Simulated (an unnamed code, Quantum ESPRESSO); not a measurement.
# HgS (Fm-3m): what goes wrong in a phonon run

Aim: a sound run on HgS (Fm-3m), then inputs with one fault each.

Main program and level: Quantum ESPRESSO 7.5; DFT PBEsol, scalar-relativistic, plane waves, GBRV ultrasoft pseudopotentials.

### Step 1. The structure

Symmetry: Fm-3m, No. 225, cubic system. The conventional cell has a = 5.456 Å, b = 5.456 Å, c = 5.456 Å, α = 90.00°, β = 90.00°, γ = 90.00°. Nearest to Hg lie 6 S at 2.73 Å. Nearest to S lie 6 Hg at 2.73 Å. Farther neighbours and most contacts between anions are not listed.

### Step 2. Ground state

Perturbation theory inherits every error of the wavefunctions, so the threshold is set near the limit of the arithmetic. Occupations are smeared.

scf.in reads:

```
&CONTROL
  calculation = 'scf'
  prefix      = 'x'
  outdir      = './tmp'
  pseudo_dir  = './pseudo'
  tprnfor     = .true.
  tstress     = .true.
/
&SYSTEM
  ibrav       = 2
  celldm(1)   = 10.31039689
  nat         = 2
  ntyp        = 2
  ecutwfc     = 40.0
  ecutrho     = 240.0
  occupations = 'smearing'
  smearing    = 'mv'
  degauss     = 0.02
/
&ELECTRONS
  conv_thr         = 1.0d-12
  mixing_beta      = 0.7
  electron_maxstep = 100
/
ATOMIC_SPECIES
 Hg    200.5920  Hg.upf
 S      32.0600  S.upf
ATOMIC_POSITIONS crystal
 Hg     0.000000000   0.000000000   0.000000000
 S      0.500000000   0.500000000   0.500000000
K_POINTS automatic
 12 12 12 0 0 0
```

Started as:

```console
$ OMP_NUM_THREADS=1 mpirun -n 4 pw.x -nk 4 -in scf.in > scf.out
```

The log of the run:

```text
[banners, grids, parts of the stress and lines that vanish by symmetry left out]
Program PWSCF v.7.5
     bravais-lattice index     =            2
     lattice parameter (alat)  =      10.3104  a.u.
[...]
kinetic-energy cutoff     =      40.0000  Ry
     charge density cutoff     =     240.0000  Ry
     scf convergence threshold =      1.0E-12
[...]
Exchange-correlation= SLA  PW   PSX  PSC
                           (   1   4  10   8   0   0   0)
[...]
48 Sym. Ops., with inversion, found
[...]
number of k points=    72  Marzari-Vanderbilt smearing, width (Ry)=  0.0200
[...]
End of self-consistent calculation
[...]
the Fermi energy is     9.3580 ev
!    total energy              =    -131.54113689 Ry
[...]
convergence has been achieved in  10 iterations
[...]
atom    1 type  1   force =     0.00000000    0.00000000    0.00000000
     atom    2 type  2   force =     0.00000000    0.00000000    0.00000000
     Total force =     0.000000     Total SCF correction =     0.000000
[...]
total   stress  (Ry/bohr**3)                   (kbar)     P=       -0.54
[...]
XML data file, charge density, pseudopotentials, collected wavefunctions

   JOB DONE.
```

Run time: 6.7 s. Hardware: 4 MPI ranks of Arm Neoverse V2, shared host.

Numbers from this step:

| Property | Result |
| --- | --- |
| volume per atom | 20.30 Å³ |
| pressure | -0.05400 GPa |
| gap on the k-mesh | 0 eV |

The cell stands at -0.054 GPa, close enough for phonons.

### Step 3. Linear response at Γ

At q = 0 one unit cell holds all displacements; symmetry groups them into irreducible representations that are solved one by one. With smeared occupations no response to a homogeneous field can be asked.

ph.in reads:

```
phonons
&INPUTPH
  prefix       = 'x'
  outdir       = './tmp'
  fildyn       = 'g.dyn'
  tr2_ph       = 1.0d-18
  alpha_mix(1) = 0.4
  nmix_ph      = 8
/
0.000000000 0.000000000 0.000000000
```

Started as:

```console
$ OMP_NUM_THREADS=1 mpirun -n 4 ph.x -nk 4 -in ph.in > ph.out
```

The log of the run:

```text
[banners, grids, parts of the stress and lines that vanish by symmetry left out]
[banner, memory and clock lines left out]
Program PHONON v.7.5

     ./tmp/x.save/

     IMPORTANT: XC functional enforced from input :
     Exchange-correlation= PBESOL
                           (   1   4  10   8   0   0   0)
     Any further DFT definition will be discarded
     Please, verify this is what you really want

     G-vector sticks info

     Reading collected, re-writing distributed wavefunctions in ./tmp/

     Number and degeneracy of irreps per q-point
       N         xq(1)         xq(2)         xq(3)   N irreps
       1   0.000000000   0.000000000   0.000000000       2
        3   3

     Calculation of q =    0.0000000   0.0000000   0.0000000

     phonons

     bravais-lattice index     =            2
     lattice parameter (alat)  =      10.3104  a.u.
     unit-cell volume          =     274.0098 (a.u.)^3
     number of atoms/cell      =            2
     number of atomic types    =            2
     kinetic-energy cut-off    =      40.0000  Ry
     charge density cut-off    =     240.0000  Ry
     convergence threshold     =      1.0E-18
     beta                      =       0.4000
     number of iterations used =            8
     Exchange-correlation= PBESOL
                           (   1   4  10   8   0   0   0)

     celldm(1)=   10.31040  celldm(2)=    0.00000  celldm(3)=    0.00000
     celldm(4)=    0.00000  celldm(5)=    0.00000  celldm(6)=    0.00000

     crystal axes: (cart. coord. in units of alat)
               a(1) = ( -0.5000  0.0000  0.5000 )
               a(2) = (  0.0000  0.5000  0.5000 )
               a(3) = ( -0.5000  0.5000  0.0000 )

     reciprocal axes: (cart. coord. in units 2 pi/alat)
               b(1) = ( -1.0000 -1.0000  1.0000 )
               b(2) = (  1.0000  1.0000  1.0000 )
               b(3) = ( -1.0000  1.0000 -1.0000 )

     Atoms inside the unit cell:

     Cartesian axes

     site n.  atom      mass           positions (alat units)
        1  Hg    200.5920   tau(    1) = (    0.00000    0.00000    0.00000  )
        2  S      32.0600   tau(    2) = (   -0.50000    0.50000    0.50000  )

     Computing dynamical matrix for
                    q = (   0.0000000   0.0000000   0.0000000 )

     49 Sym.Ops. (with q -> -q+G )

     G cutoff =  646.2526  (  17153 G-vectors)     FFT grid: ( 36, 36, 36)
     G cutoff =  430.8350  (   9377 G-vectors)  smooth grid: ( 30, 30, 30)

     number of k points=    72  Marzari-Vanderbilt smearing, width (Ry)=  0.0200
                       cart. coord. in units 2pi/alat
        k(    1) = (   0.0000000   0.0000000   0.0000000), wk =   0.0011574
        k(    2) = (  -0.0833333   0.0833333  -0.0833333), wk =   0.0092593
        k(    3) = (  -0.1666667   0.1666667  -0.1666667), wk =   0.0092593
        [... further k-points left out ...]

     PseudoPot. # 1 for Hg read from file:
     ./pseudo/Hg.upf
     Pseudo is Ultrasoft + core correction, Zval = 12.0
     Using radial grid of  985 points,  6 beta functions with:
                l(1) =   0
                l(2) =   0
                l(3) =   1
                l(4) =   1
                l(5) =   2
                l(6) =   2
     Q(r) pseudized with  8 coefficients,  rinner =    2.000   2.000   2.000
                                                       2.000   2.000

     PseudoPot. # 2 for S  read from file:
     ./pseudo/S.upf
     Pseudo is Ultrasoft + core correction, Zval =  6.0
     Using radial grid of  907 points,  6 beta functions with:
                l(1) =   0
                l(2) =   0
                l(3) =   1
                l(4) =   1
                l(5) =   2
                l(6) =   2
     Q(r) pseudized with  8 coefficients,  rinner =    1.300   1.300   1.300
                                                       1.300   1.300

     Mode symmetry, O_h (m-3m)  point group:

     Atomic displacements:
     There are    2 irreducible representations

     Representation     1      3 modes -  To be done

     Representation     2      3 modes -  To be done

     Alpha used in Ewald sum =   2.4000

     Representation #   1 modes #   1   2   3

     Self-consistent Calculation
      thresh= 1.000E-02 alpha_mix =  0.400 |ddv_scf|^2 =  2.327E-07
      thresh= 4.824E-05 alpha_mix =  0.400 |ddv_scf|^2 =  1.562E-08
      thresh= 1.250E-05 alpha_mix =  0.400 |ddv_scf|^2 =  1.561E-09
      thresh= 3.951E-06 alpha_mix =  0.400 |ddv_scf|^2 =  1.532E-11
      thresh= 3.914E-07 alpha_mix =  0.400 |ddv_scf|^2 =  2.366E-13
      thresh= 4.864E-08 alpha_mix =  0.400 |ddv_scf|^2 =  6.304E-14
      thresh= 2.511E-08 alpha_mix =  0.400 |ddv_scf|^2 =  2.002E-16
      thresh= 1.415E-09 alpha_mix =  0.400 |ddv_scf|^2 =  3.272E-18
      thresh= 1.809E-10 alpha_mix =  0.400 |ddv_scf|^2 =  3.735E-19

     End of self-consistent calculation

     Convergence has been achieved

     Representation #   2 modes #   4   5   6

     Self-consistent Calculation
      thresh= 1.000E-02 alpha_mix =  0.400 |ddv_scf|^2 =  1.771E-06
      thresh= 1.331E-04 alpha_mix =  0.400 |ddv_scf|^2 =  1.077E-07
      thresh= 3.282E-05 alpha_mix =  0.400 |ddv_scf|^2 =  1.182E-09
      thresh= 3.437E-06 alpha_mix =  0.400 |ddv_scf|^2 =  3.898E-11
      thresh= 6.243E-07 alpha_mix =  0.400 |ddv_scf|^2 =  4.869E-13
      thresh= 6.978E-08 alpha_mix =  0.400 |ddv_scf|^2 =  5.064E-14
      thresh= 2.250E-08 alpha_mix =  0.400 |ddv_scf|^2 =  7.378E-16
      thresh= 2.716E-09 alpha_mix =  0.400 |ddv_scf|^2 =  1.029E-17
      thresh= 3.208E-10 alpha_mix =  0.400 |ddv_scf|^2 =  2.868E-19

     End of self-consistent calculation

     Convergence has been achieved

     Number of q in the star =    1
     List of q in the star:
          1   0.000000000   0.000000000   0.000000000

     Diagonalizing the dynamical matrix

     q = (    0.000000000   0.000000000   0.000000000 )

 **************************************************************************
     freq (    1) =      -0.212703 [THz] =      -7.095016 [cm-1]
     freq (    2) =      -0.212703 [THz] =      -7.095016 [cm-1]
     freq (    3) =      -0.212703 [THz] =      -7.095016 [cm-1]
     freq (    4) =       4.496774 [THz] =     149.996238 [cm-1]
     freq (    5) =       4.496774 [THz] =     149.996238 [cm-1]
     freq (    6) =       4.496774 [THz] =     149.996238 [cm-1]
 **************************************************************************

     Mode symmetry, O_h (m-3m)  point group:

     freq (   1-   3) =         -7.1  [cm-1]   --> T_1u G_15  G_4- I
     freq (   4-   6) =        150.0  [cm-1]   --> T_1u G_15  G_4- I
```

The job ended after 70 s (4 MPI ranks).

Numbers from this step:

```
largest acoustic frequency at the zone centre before the sum rule : -7.1 cm⁻¹
highest optical zone-centre mode (no LO-TO term)                  : 150 cm⁻¹
lowest optical zone-centre mode                                   : 150 cm⁻¹
```

Optical modes; normalised displacements of the dynamical-matrix file. Modes at Γ, with each element's share of the kinetic energy:

```
mode  frequency (cm⁻¹)  symmetry  Hg %  S %
   1             150.0       T1u    14   86
   2             150.0       T1u    14   86
   3             150.0       T1u    14   86
```

Displacements in mode 2 (150.0 cm⁻¹), the largest set to 1:
```
Hg1  0.03  0.16  0.16
S2  -0.20 -1.00 -0.97
```

The acoustic modes at Γ come out as far as 7.1 cm⁻¹ from zero, where they should vanish, a small numerical error.

### Step 4. Self-consistent run for the response: one k-point

scf.in: that of step 2 with these lines changed.

```diff
@@ -20,5 +20,5 @@
 &ELECTRONS
-  conv_thr         = 1.0d-12
+  conv_thr         = 1.0d-10
   mixing_beta      = 0.7
-  electron_maxstep = 100
+  electron_maxstep = 60
 /
@@ -31,2 +31,2 @@
 K_POINTS automatic
- 12 12 12 0 0 0
+ 1 1 1 0 0 0
```

Started as:

```console
$ OMP_NUM_THREADS=1 mpirun -n 4 pw.x -nk 1 -in scf.in > scf.out
```

The log of the run:

```text
[banners, grids, parts of the stress and lines that vanish by symmetry left out]
[banner, memory and clock lines left out]
Program PWSCF v.7.5

[...]
kinetic-energy cutoff     =      40.0000  Ry
     charge density cutoff     =     240.0000  Ry
     scf convergence threshold =      1.0E-10
[...]
Exchange-correlation= SLA  PW   PSX  PSC
                           (   1   4  10   8   0   0   0)
[...]
48 Sym. Ops., with inversion, found
[...]
number of k points=     1  Marzari-Vanderbilt smearing, width (Ry)=  0.0200
[...]
c_bands:  1 eigenvalues not converged
[...]
End of self-consistent calculation
[...]
the Fermi energy is     9.0190 ev
!    total energy              =    -131.04882669 Ry
[...]
convergence has been achieved in  15 iterations
[...]
atom    1 type  1   force =     0.00000000    0.00000000    0.00000000
     atom    2 type  2   force =    -0.00000000   -0.00000000   -0.00000000
     Total force =     0.000000     Total SCF correction =     0.000000
[...]
total   stress  (Ry/bohr**3)                   (kbar)     P=      267.11
[...]
XML data file, charge density, pseudopotentials, collected wavefunctions
```

Run time: 1.6 s. Hardware: 4 MPI ranks.

The run ended normally, but on settings that are not sound.

The fault: one k-point; the pressure is 26.71 GPa against -0.05400 GPa in the sound run.

One point can't stand for the zone of a small cell; the mesh has to be converged.

(Continued in part 2 of 2.)

[Host names and launcher messages were left out of these logs when they were recorded.]

[Logs are printed without paths, hosts, clocks, repeated set-up lines and the standing remarks that a program may print on its own settings, such as how far it seeks lower states.]

[Hosts, paths, dates, database ids (printed as entryN), source tags and the programs' standing remarks are cut or masked in the printed files.]
